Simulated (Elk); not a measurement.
**Ca2Sn (Fm-3m): optical spectra by all-electron TDDFT kernels and BSE**

Can a cheap TDDFT kernel stand in for the Bethe-Salpeter equation in Ca2Sn (Fm-3m)?

Method: PBEsol with a scissors shift, linear response and BSE, all-electron APW+lo, in Elk 11.2.3 (patched build).

Most raw output is cut from this account.

## 1. The structure

The structure is cubic, space group Fm-3m (No. 225). Conventional cell: a = 7.561 Å, b = 7.561 Å, c = 7.561 Å, α = 90.00°, β = 90.00°, γ = 90.00°. Nearest to Ca lie 4 Sn at 3.27 Å. Nearest to Sn lie 8 Ca at 3.27 Å. Farther neighbours are not listed.

The cell and positions are those that the Materials Project relaxed with its own functionals (PBE, PBE+U or r2SCAN), kept fixed.

## 2. Ground state

The input, elk.in:

```
tasks
  0

xctype
  22

rgkmax
  8.5

gmaxvr
  18.0

lmaxapw
  10

lmaxo
  8

nxlo
  2

lorbcnd
  .true.

autolinengy
  .true.

tshift
  .false.

ngridk
  6 6 6

swidth
  0.0005

maxscl
  80

sppath
  './'

avec
  0.0000000000 7.1441679311 7.1441679311
  7.1441679311 0.0000000000 7.1441679311
  7.1441679311 7.1441679311 0.0000000000

atoms
  2
  'Ca.in'
  2
  0.7500000000 0.7500000000 0.7500000000
  0.2500000000 0.2500000000 0.2500000000
  'Sn.in'
  1
  0.0000000000 0.0000000000 0.0000000000
```

Launch:

```
$ OMP_NUM_THREADS=4 elk > log
```

Run time: 29 s. Hardware: 4 threads of Arm Neoverse V1, shared host; peak memory 0.34 GiB; 88 s of CPU time.

Gap 0.63 eV, least direct gap 0.70 eV on this mesh.

## 3. TB09 potential

The TB09 potential is fitted to give wider gaps than a GGA at the cost of a density functional; the difference of the two least direct gaps sets the scissors shift.

Changes to elk.in since step 2:

```diff
@@ -4,3 +4,3 @@
 xctype
-  22
+  100 208 12
 
@@ -18,9 +18,3 @@
 
-nxlo
-  2
-
 lorbcnd
-  .true.
-
-autolinengy
   .true.
@@ -37,3 +31,12 @@
 maxscl
-  80
+  35
+
+mixtype
+  3
+
+epspot
+  1.e-5
+
+epsengy
+  1.0
```

Launch:

```
$ OMP_NUM_THREADS=4 elk > log
```

The job ended after 1.8 min (4 threads; peak memory 0.4 GiB).

Gap 1.02 eV, least direct gap 1.04 eV on this mesh. The potential's own target was not met, but the gap had settled. The shift taken is 0.345 eV.

## 4. Shifted mesh for spectra

Spectra converge faster on a mesh shifted off the symmetry points, so the states are solved again there.

Changes to elk.in since step 3:

```diff
@@ -4,3 +4,3 @@
 xctype
-  100 208 12
+  22
 
@@ -18,3 +18,9 @@
 
+nxlo
+  2
+
 lorbcnd
+  .true.
+
+autolinengy
   .true.
@@ -25,3 +31,3 @@
 ngridk
-  6 6 6
+  2 2 2
 
@@ -31,12 +37,9 @@
 maxscl
-  35
+  80
 
-mixtype
-  3
+vkloff
+  0.05 0.15 0.25
 
-epspot
-  1.e-5
-
-epsengy
-  1.0
+nempty
+  10
```

Launch:

```
$ OMP_NUM_THREADS=4 elk > log
```

Elapsed: 19 s, on 4 threads; peak memory 0.34 GiB.

Gap 0.78 eV, least direct gap 0.86 eV on this mesh.

## 5. Independent particles

The simplest spectrum: a sum over transitions, no local fields.

Changes to elk.in since step 4:

```diff
@@ -1,3 +1,4 @@
 tasks
-  0
+  120
+  121
 
@@ -33,8 +34,2 @@
 
-swidth
-  0.0005
-
-maxscl
-  80
-
 vkloff
@@ -44,2 +39,20 @@
   10
+
+swidth
+  0.00551
+
+scissor
+  0.01270
+
+gmaxrf
+  2.5
+
+wplot
+  200 100 0
+  0.0 0.3691
+
+optcomp
+  1 1
+  2 2
+  3 3
```

Launch:

```
$ OMP_NUM_THREADS=4 elk > log
```

Run time: 1.9 s. Hardware: 4 threads; peak memory 0.24 GiB; 5.2 s of CPU time.

ε(0) = 19.18, tallest peak 31.1 at 2.91 eV.

## 6. RPA with local fields

Local fields come in through the Hartree kernel.

Changes to elk.in since step 5:

```diff
@@ -1,4 +1,3 @@
 tasks
-  120
-  121
+  320
 
@@ -47,3 +46,3 @@
 gmaxrf
-  2.5
+  1.5
 
@@ -57,2 +56,5 @@
   3 3
+
+fxctype
+  1
```

Launch:

```
$ OMP_NUM_THREADS=4 elk > log
```

Run time: 5.4 s. Hardware: 4 threads; peak memory 0.29 GiB; 19 s of CPU time.

ε(0) = 15.47, tallest peak 28.1 at 2.96 eV.

## 7. Bootstrap kernel

The bootstrap kernel is long-ranged and tied to the screening, and can bind an exciton.

Changes to elk.in since step 6:

```diff
@@ -58,3 +58,3 @@
 fxctype
-  1
+  210
```

Launch:

```
$ OMP_NUM_THREADS=4 elk > log
```

Wall time 5.8 s (4 threads); peak memory 0.29 GiB; 19 s of CPU time.

ε(0) = 16.09, tallest peak 28.2 at 2.96 eV.

## 8. Adiabatic LDA kernel

A local kernel lacks the 1/q² term that binds excitons in a solid.

Changes to elk.in since step 7:

```diff
@@ -58,3 +58,3 @@
 fxctype
-  210
+  3
```

Launch:

```
$ OMP_NUM_THREADS=4 elk > log
```

Wall time 11 s (4 threads); peak memory 0.29 GiB; 24 s of CPU time.

ε(0) = 16.58, tallest peak 29.7 at 2.96 eV.

## 9. Inverse dielectric matrix

The static inverse dielectric matrix screens the electron-hole attraction in the next steps.

Changes to elk.in since step 8:

```diff
@@ -1,3 +1,3 @@
 tasks
-  320
+  180
 
@@ -46,3 +46,3 @@
 gmaxrf
-  1.5
+  2.5
 
@@ -56,5 +56,2 @@
   3 3
-
-fxctype
-  3
```

Launch:

```
$ OMP_NUM_THREADS=4 elk > log
```

It took 26 s on 4 threads; peak memory 0.29 GiB; 100 s of CPU time.

## 10. BSE

Light makes an electron and a hole together. The Bethe-Salpeter equation adds their screened attraction and their exchange, in a window of bands around the gap.

Changes to elk.in since step 9:

```diff
@@ -1,3 +1,5 @@
 tasks
-  180
+  185
+  186
+  187
 
@@ -57,2 +59,8 @@
 
+nvbse
+  4
+
+ncbse
+  4
+
 sppath
```

Launch:

```
$ OMP_NUM_THREADS=4 elk > log
```

Wall time 5.5 s (4 threads); peak memory 0.3 GiB.

ε(0) = 18.75, tallest peak 30.2 at 2.36 eV; lowest state 1.009 eV.

Broadening 0.15 eV; scissors 0.35 eV from TB09; shifted mesh; transition window only; mean of xx, yy and zz. Limits: finite bands, cutoff and mesh; coarse k mesh; exciton not shown settled in the k mesh. Table of ε₂, BSE by photon energy; read off at these points:

photon energy (eV), ε₂, BSE and a bar:
```
    0.000        0.0 
    0.250        0.6 #
    0.500        1.7 ##
    0.750        4.6 #####
    1.000       18.4 ##################
    1.105       22.4 ######################
    1.250       16.8 #################
    1.500        8.1 ########
    1.750       11.4 ###########
    2.000       25.2 #########################
    2.250       27.5 ###########################
    2.360       30.2 ##############################
    2.500       25.0 #########################
    2.750       18.7 ###################
    3.000       15.7 ################
    3.250        6.7 #######
    3.500        3.7 ####
    3.750        2.3 ##
    4.000        2.3 ##
    4.250        3.3 ###
    4.500        4.2 ####
    4.750        2.8 ###
    5.000        1.0 #
    5.250        0.5 #
    5.500        0.4 
    5.750        0.3 
    6.000        0.2 
    6.250        0.2 
    6.500        0.2 
    6.750        0.4 
    7.000        0.2 
    7.250        0.1 
    7.500        0.2 
    7.750        0.2 
    8.000        0.2 
    8.250        0.1 
    8.500        0.1 
    8.750        0.2 
    9.000        0.4 
    9.250        0.2 
    9.500        0.1 
    9.750        0.1
```

## 11. BSE, triplet (no exchange term)

Changes to elk.in since step 10:

```diff
@@ -65,2 +65,5 @@
 
+hxbse
+  .false.
+
 sppath
```

Launch:

```
$ OMP_NUM_THREADS=4 elk > log
```

The job ended after 4.8 s (4 threads; peak memory 0.28 GiB; 16 s of CPU time).

The lowest triplet lies at 0.930 eV; without spin-orbit coupling triplets are dark, so no spectrum is read.

## 12. BSE, no direct term

Changes to elk.in since step 11:

```diff
@@ -65,3 +65,3 @@
 
-hxbse
+hdbse
   .false.
```

Launch:

```
$ OMP_NUM_THREADS=4 elk > log
```

It took 2.9 s on 4 threads; peak memory 0.3 GiB; 8.9 s of CPU time.

ε(0) = 14.60, tallest peak 30.4 at 3.21 eV; lowest state 1.255 eV.

## 13. BSE, fewer transitions

Changes to elk.in since step 12:

```diff
@@ -60,9 +60,6 @@
 nvbse
-  4
+  3
 
 ncbse
-  4
-
-hdbse
-  .false.
+  3
```

Launch:

```
$ OMP_NUM_THREADS=4 elk > log
```

It took 4.4 s on 4 threads; peak memory 0.29 GiB.

ε(0) = 18.47, tallest peak 30.2 at 2.41 eV; lowest state 1.010 eV.

## 14. BSE, beyond Tamm-Dancoff

Changes to elk.in since step 13:

```diff
@@ -60,6 +60,9 @@
 nvbse
-  3
+  4
 
 ncbse
-  3
+  4
+
+bsefull
+  .true.
```

Launch:

```
$ OMP_NUM_THREADS=4 elk > log
```

Run time: 7.6 s. Hardware: 4 threads; peak memory 0.3 GiB.

ε(0) = 19.00, tallest peak 30.5 at 2.36 eV; lowest state 1.007 eV.

## 15. BSE, no conduction bands

Changes to elk.in since step 14:

```diff
@@ -63,6 +63,3 @@
 ncbse
-  4
-
-bsefull
-  .true.
+  0
```

Launch:

```
$ OMP_NUM_THREADS=4 elk > log
```

Wall time 0.95 s (4 threads); peak memory 0.2 GiB.

The run stopped with an error after 0.95 s.

The program's words: Error(genidxbse): invalid number of valence or conduction transition states : 4 0

The fault put into this input: no conduction bands.

## 16. The spectra together

All on the shifted 2×2×2 mesh, broadened by 0.15 eV. Times are wall times on 4 threads of Arm Neoverse V1, shared host, good to a factor of about two. BSE times leave out the screening step.

| level | ε(0) | tallest peak (eV) | height | lowest state (eV) | binding (eV) | time |
| --- | --- | --- | --- | --- | --- | --- |
| independent particles | 19.18 | 2.91 | 31.1 | - | - | 1.9 s |
| RPA with local fields | 15.47 | 2.96 | 28.1 | - | - | 5.4 s |
| bootstrap kernel | 16.09 | 2.96 | 28.2 | - | - | 5.8 s |
| adiabatic LDA kernel | 16.58 | 2.96 | 29.7 | - | - | 11 s |
| BSE | 18.75 | 2.36 | 30.2 | 1.009 | 0.196 | 5.5 s |
| BSE, triplet (no exchange term) | - | - | - | 0.930 | 0.275 | 4.8 s |
| BSE, no direct term | 14.60 | 3.21 | 30.4 | 1.255 | -0.049 | 2.9 s |
| BSE, fewer transitions | 18.47 | 2.41 | 30.2 | 1.010 | 0.195 | 4.4 s |
| BSE, beyond Tamm-Dancoff | 19.00 | 2.36 | 30.5 | 1.007 | 0.199 | 7.6 s |

## 17. What came out

| Item | Value |
| --- | --- |
| PBEsol gap | 0.63 eV |
| TB09 gap | 1.02 eV (loop not fully converged; the shift rests on it) |
| lowest exciton, BSE | 1.01 eV (not settled in the k mesh) |
| kernel nearest to BSE | independent particles |

Judged by the weight under ε₂ up to 1 eV above the direct gap, independent particles comes nearest to BSE (75 % of it); the others hold 57 % (adiabatic LDA kernel), 56 % (bootstrap kernel) and 51 % (RPA with local fields). BSE puts the lowest exciton at 1.01 eV, 0.20 eV under the least direct gap on this mesh; one mesh cell's Coulomb term is 0.28 eV, so the binding is not shown settled. Local fields lower ε(0) from 19.18 to 15.47. BSE gives 18.75 from its narrow window of bands, against 14.60 without the direct term. No kernel puts its tallest peak under the direct gap; smaller peaks under it are not judged by this test. The variant «triplet (no exchange term)» moves the lowest state by −0.079 eV. The variant «no direct term» moves the lowest state by +0.245 eV. The variant «fewer transitions» moves the lowest state by under 1 meV. The variant «beyond Tamm-Dancoff» moves the lowest state by −0.003 eV. The mesh is coarse, so peak shapes are jagged and only trends between levels carry over. The shifted mesh breaks the symmetry, so axes that should agree can differ.

[Paths, hosts, dates, memory and timing lines, banners, echoed tables and standing remarks are left out of the program output.]

[Logs are printed without paths, hosts, clocks, repeated set-up lines and the standing remarks that a program may print on its own settings, such as how far it seeks lower states.]

[Runs of the session that timed out or met a known fault of the program may be left out.]

[Hosts, paths, dates, database ids (printed as entryN), source tags and the programs' standing remarks are cut or masked in the printed files.]
